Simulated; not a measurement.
# H_Cl in NaCl (Fm-3m), charge 0, part 2 of 2

Wanted: the geometry of H_Cl at charge 0 in NaCl (Fm-3m), and the states that it brings. We take a cell of 64 host atoms with 1 Cl taken out and 1 H put in.

Plane-wave PAW DFT, PBEsol; relaxation and single points of a defect supercell.

So far: Set-up; Relaxing the atoms, PBEsol.

**3. Single point on the relaxed structure**

Level of this step: plane-wave PAW DFT, PBEsol; single point of a neutral defect supercell on the structure relaxed with PBEsol.

This run also reports how far each state near the gap is spread.

q0.point/input.yaml reads:

```yaml
crystal:
  checkpoint: "../q0.relax_smeared.run"
  host: checkpoint
basis:
  ecutwfc: 420
  xc_grid: 2
hamiltonian:
  xc: pbesol
kpoints:
  mp_grid: { grid: [1, 1, 1] }
scf:
  occupations: { method: fermi_dirac, width: 0.01 }
  max_iter: 100
output:
  forces: true
  eigenvalues: true
  charged_corrections:
    epsilon: 2.57
    static_epsilon: 6.01
    defect_position: [0.25, 0.5, 0.5]
  eigenstates: { localisation: true }
  populations: true
  band_densities: [{ bands: [v1, v1] }, { bands: [c1, c1] }]
  write_density: true
  write_potential: true
  volumetric_format: npy
  elf: true
checkpoint:
  read: "../q0.relax_smeared.run"
  write: "../q0.point.run"
  compress: false
  write_wavefunctions: false
  write_every: 100000
```

Command:

```
$ dft run input.yaml --threads 4 --pin off --max-ram 7536MiB --backend cpu --events-out ev --progress --plain --runs-dir out
```

Numbers of over 12 decimals in the logs are rounded to 6 here.

Output:

```text
[...]
crystal.checkpoint: the structure is that of <dir>, a `relax` run, at its step 5: its result, under pbesol at a charge of 0 e; 64 atoms read, 0 with a starting moment; crystal.structure_sha256 for this input is
[...]
Crystal: 64 atoms, lattice volume = 1404.928 Å³
Basis set: ecut = 420 eV, 27609 PW (Γ), exchange–correlation on 150×150×150 points (8 copies of the dense FFT grid, shifted against one another)
Bands: 317, of which v1, the nominal top of the filled ones, is band 253 counted from 1 (252 counted from 0)
Symmetry: 1 space group operations
[...]
k-points: 1
[...]
SCF iter   1: F=—  HF=-80240.434255 eV  |F-HF|=—  |Δ(HF+E_count)|=         —  Δρ=2.08e-6  dr2=7.87e-8  ethr=4.92e-11  ⟨swp⟩=3.0  Hψ=779  notcnv=0
[...]
SCF iter   2: F=-80240.434255 eV  HF=-80240.434255 eV  |F-HF|=1.26e-8  |Δ(HF+E_count)|=   3.93e-8  Δρ=1.13e-6  dr2=2.12e-8  ethr=1.55e-11  ⟨swp⟩=7.0  Hψ=1453  notcnv=0
SCF 1 converged in 2 iterations: F = -80240.434255 eV  dr2 = 2.12e-8
[...]
SCF converged after 2 iterations
Free energy (F): -80240.434255 eV
[...]
Internal energy: -80240.434255 eV  (E = F + TS)
E sigma→0 (E₀):  -80240.434255 eV
Fermi energy:    4.270758 eV
[...]
--- Forces (eV/Å), atoms counted from 1 ---
  atom   1  Na     0.00003681     0.00041944    -0.00034326
  atom   2  Na    -0.00033760    -0.00035416     0.00073723
  [... 9 atoms left out ...]
  atom  12  Na    -0.00021930     0.00162234    -0.00006451
  [... 6 atoms left out ...]
  atom  19  Na    -0.00133416    -0.00071739     0.00002091
  [... 5 atoms left out ...]
  atom  25  Na    -0.00236617     0.00039064    -0.00025575
  [... 1 atom left out ...]
  atom  27  Na    -0.00016589    -0.00001151    -0.00066912
  atom  28  Na     0.00029424     0.00147706    -0.00028995
  atom  29  Cl    -0.00051573    -0.00044850    -0.00009747
  atom  30  Cl     0.00007613    -0.00008486    -0.00025053
  atom  31  H      0.00280398    -0.00129501     0.00015494
  atom  32  Cl     0.00008768     0.00022369    -0.00043400
  [... 24 atoms left out ...]
  atom  57  Na    -0.00156207    -0.00027996    -0.00002650
  [... 7 atoms left out ...]
  max |Σ_I F_I| component: 3.59e-5 eV/Å
--- Band table (eV) ---
[...]
--- Löwdin populations: 64 sites ---
  site symbol       q [e]
     0     Na      8.3092
     1     Na      8.3084
  [... 9 atoms left out ...]
    11     Na      8.3251
  [... 6 atoms left out ...]
    18     Na      8.3256
  [... 5 atoms left out ...]
    24     Na      8.3261
  [... 1 atom left out ...]
    26     Na      8.3254
    27     Na      8.3259
    28     Cl      7.6525
    29     Cl      7.6525
    30      H      1.5348
    31     Cl      7.6525
  [... 24 atoms left out ...]
    56     Na      8.3250
  [... 7 atoms left out ...]
  spilling = 0.002521 (of n_electrons = 506.000000)
--- Band densities, each state counted as filled ---
  window                                       electrons  max residual (eV)  cut levels
  bands: [v1, v1]                               2.000000             1.4e-9           0
  bands: [c1, c1]                               2.000000             3.3e-5           0
```

It took 9.1 s on 4 threads of Intel Xeon Platinum 8259CL at 2.50GHz (Skylake/Cascade Lake), shared host; peak memory 1.5 GiB; 32 s of CPU time.

States next to the filling edge at the first k-point, on the run's own zero (eigenstates.tsv). The participation number counts the atoms that a state is spread over, of 64; bands count from 0.

```tsv
spin	band	energy (eV)	occupation	participation	largest share on	share
both	247	0.843	2.00	12.1	Cl63	0.21
both	248	0.843	2.00	11.9	Cl63	0.22
both	249	1.083	2.00	30.1	Cl23	0.08
both	250	1.083	2.00	30.0	Cl15	0.08
both	251	1.083	2.00	30.0	Cl63	0.08
both	252	2.330	2.00	1.8	H31	0.75
both	253	6.211	0.00	61.6	Na33	0.02
both	254	7.699	0.00	22.1	H31	0.11
both	255	7.699	0.00	21.9	H31	0.11
both	256	7.699	0.00	23.2	H31	0.11
both	257	8.133	0.00	36.3	Na49	0.06
```

Under PBEsol at the zone centre alone, the highest filled state is spread over 2 of 64 atoms, and the lowest empty one, 3.88 eV above it, is spread over 62 of 64 atoms.

Valence electrons by atom (Löwdin), nearest atoms first, with the excess over far atoms of the same element, which can also hold differences between inequivalent host sites (the log counts sites from 0):

```tsv
atom	distance from the centre (Å)	electrons	excess
H31	0.00	1.535	-
Na25	2.67	8.326	0.018
Na28	2.67	8.326	0.017
Na19	2.68	8.326	0.017
Na27	2.68	8.325	0.017
Na57	2.69	8.325	0.017
Na12	2.69	8.325	0.017
Cl30	3.93	7.653	0.001
```

Smooth density of the highest filled band in the ac plane at fractional y = 0.500, through the centre, with atoms of Na and Cl and H within 0.45 Å of it.

Ten steps, logarithmic in the rise over the least value, from '_' (0.0 Å⁻³) to '@' (1.1 Å⁻³), each cell a mean:
```
________________________________________________________________
________________________________________________________________
________________________________________________________________
________________________________________________________________
__________________________________..__________________________..
__________________________________..__________________________..
....____________..__________....________________________________
________________________________________________________________
__________..::::::::....________________________________________
________..::--======--::..______________________________________
______..::==++**##**++--::..____________________________________
__..__..--++##@@@@%%**==::..__..________________________________
______..--==**%%@@##++==::..____________________________________
______..::--==++**++==--..______________________________________
________..::--------::....______________________________________
____________..........__________________________________________
....__________________________..________________________________
__..____________..__________....________________________________
__________________________________..________________________....
________________________________________________________________
________________________________________________________________
________________________________________________________________
________________________________________________________________
________________________________________________________________
```
Columns run along a (11.2 Å), rows up along c (11.2 Å). Atoms in or near the plane, at fractional coordinates: Na at (0.00, 0.00), Na at (0.25, 0.26), Cl at (0.00, 0.25), Cl at (0.25, 0.00), Na at (0.01, 0.50), Na at (0.25, 0.74), Cl at (0.00, 0.75), H at (0.25, 0.50), Na at (0.50, 0.00), Na at (0.75, 0.25), Cl at (0.50, 0.25), Cl at (0.75, 0.00), Na at (0.49, 0.50), Na at (0.75, 0.75) and more.

Smooth density of the lowest empty band in the ac plane at fractional y = 0.500, through the centre, with atoms of Na and Cl and H within 0.45 Å of it.

Values in units of 1e-2 Å⁻³, 13 rows by 16 columns, each cell a mean:
```
0.1 0.1 0.1 0.3 0.3 0.1 0.1 0.1 0.1 0.1 0.1 0.3 0.3 0.1 0.1 0.1
0.1 0.1 0.1 0.1 0.1 0.1 0.2 0.1 0.1 0.1 0.1 0.1 0.1 0.1 0.1 0.1
0.3 0.0 0.1 0.1 0.1 0.1 0.1 0.2 0.5 0.1 0.1 0.1 0.1 0.1 0.0 0.4
0.2 0.0 0.1 0.1 0.1 0.1 0.0 0.2 0.3 0.1 0.1 0.1 0.2 0.1 0.1 0.4
0.0 0.0 0.0 0.0 0.0 0.0 0.0 0.0 0.1 0.1 0.2 0.1 0.1 0.2 0.1 0.1
0.1 0.0 0.0 0.4 0.6 0.1 0.0 0.0 0.1 0.2 0.1 0.2 0.2 0.1 0.1 0.1
0.1 0.0 0.1 1.6 2.6 0.3 0.0 0.0 0.2 0.1 0.0 0.4 0.4 0.1 0.1 0.1
0.1 0.0 0.0 0.2 0.3 0.0 0.0 0.1 0.1 0.2 0.1 0.1 0.1 0.1 0.2 0.1
0.1 0.0 0.0 0.0 0.0 0.0 0.0 0.0 0.1 0.1 0.2 0.1 0.1 0.2 0.1 0.1
0.3 0.1 0.1 0.1 0.2 0.1 0.0 0.2 0.5 0.1 0.1 0.1 0.2 0.1 0.0 0.5
0.3 0.1 0.2 0.1 0.1 0.2 0.1 0.2 0.4 0.1 0.1 0.1 0.1 0.1 0.1 0.3
0.1 0.2 0.1 0.1 0.1 0.1 0.2 0.1 0.1 0.1 0.1 0.1 0.1 0.1 0.1 0.1
0.2 0.1 0.1 0.3 0.4 0.1 0.1 0.1 0.2 0.1 0.0 0.3 0.4 0.1 0.1 0.1
```
Columns run along a (11.2 Å), rows up along c (11.2 Å). Atoms in or near the plane, at fractional coordinates: Na at (0.00, 0.00), Na at (0.25, 0.26), Cl at (0.00, 0.25), Cl at (0.25, 0.00), Na at (0.01, 0.50), Na at (0.25, 0.74), Cl at (0.00, 0.75), H at (0.25, 0.50), Na at (0.50, 0.00), Na at (0.75, 0.25), Cl at (0.50, 0.25), Cl at (0.75, 0.00), Na at (0.49, 0.50), Na at (0.75, 0.75) and more.

Valence density in the ac plane at fractional y = 0.500, through the centre, with atoms of Na and Cl and H within 0.45 Å of it. It is the smooth field of the valence electrons, not physical close to the nuclei.

Ten steps, logarithmic in the rise over the least value, from '0' (0 e/Å³) to '9' (18 e/Å³), each cell a mean:
```
87201244443200488620124444320047
32000123432100123100013343210002
00000011110000000000001111000000
22100000000000122210000000000012
44310013420002344431002564100234
24420148972013443442015897301344
44420158973013444432004897201244
43210014530001344321001232000134
11000000000000111100000000000011
10000000000000000000001222100000
65200011210000365300023444310014
98500013421002699610134424420037
87400012321001588510124444420026
32000001110000133100012343210002
00000000000000000000001111000000
22100001100001122210000010000012
44310036751012344431002564100234
24420159983013442442015997301344
44420036751012444432004786201244
43210001110001234321000231000123
11000000000000111100000000000011
00000012221000000000001222100000
64100234443100256410023444310025
98301344244201599730134424420158
```
Columns run along a (11.2 Å), rows up along c (11.2 Å). Atoms in or near the plane, at fractional coordinates: Na at (0.00, 0.00), Na at (0.25, 0.26), Cl at (0.00, 0.25), Cl at (0.25, 0.00), Na at (0.01, 0.50), Na at (0.25, 0.74), Cl at (0.00, 0.75), H at (0.25, 0.50), Na at (0.50, 0.00), Na at (0.75, 0.25), Cl at (0.50, 0.25), Cl at (0.75, 0.00), Na at (0.49, 0.50), Na at (0.75, 0.75) and more.

From the caveats of place-levels on the PBEsol run of this state at the zone centre alone, each cut to its opening words:

- charge 0: its only k-point is the zone centre, where a defect's energies can be off by tenths of an eV or more

**4. Summary of results**

| Quantity | Value |
| --- | --- |
| charge | 0 |
| total moment | none, the run has no spin polarisation |
| energy gained in the first finished relaxation of this state as set up | 0.26 eV, from the randomly displaced start |
| largest displacement from the ideal sites | 0.13 Å |
| neighbours of H31 | Na 2.67, Na 2.67, Na 2.68, Na 2.69, Na 2.69, Na 2.70 Å |
| move of H31 off its site | 0.01 Å |
| highest filled state at the first k-point | spread over 2 of 64 atoms |
| lowest empty state at the first k-point | 3.88 eV above it, spread over 62 of 64 atoms |

At charge 0 the cell relaxes by 0.26 eV from its start (a figure that depends in part on that start) in its first finished relaxation; after the last one (PBEsol) atoms stand up to 0.13 Å from the ideal sites; at the first k-point the highest filled state is spread over 2 of 64 atoms and the lowest empty one lies 3.88 eV above it. place-levels (PBEsol) holds charge 0 at 0 μB. The energy fell by 0.261 eV from the randomly displaced start; against the sites as typed, Na25 ends farthest off, by 0.13 Å, once the mean shift is taken out. Limits: sampling at the zone centre alone can move energies of charged and open-shell states by tenths of an eV or more in cells of this size; PBEsol makes the gap too small and tends to spread out bound carriers.

[Logs are printed without paths, hosts, clocks, repeated set-up lines and the standing remarks that a program may print on its own settings, such as how far it seeks lower states.]

[Hosts, paths, dates, database ids (printed as entryN), source tags and the programs' standing remarks are cut or masked in the printed files.]

[A defect's name tells the site on which it was built; relaxed atoms can leave that site.]

[For some hosts the program warned that the k-mesh of the response run may be too coarse for force constants and the static dielectric constant; such warnings are not shown here.]
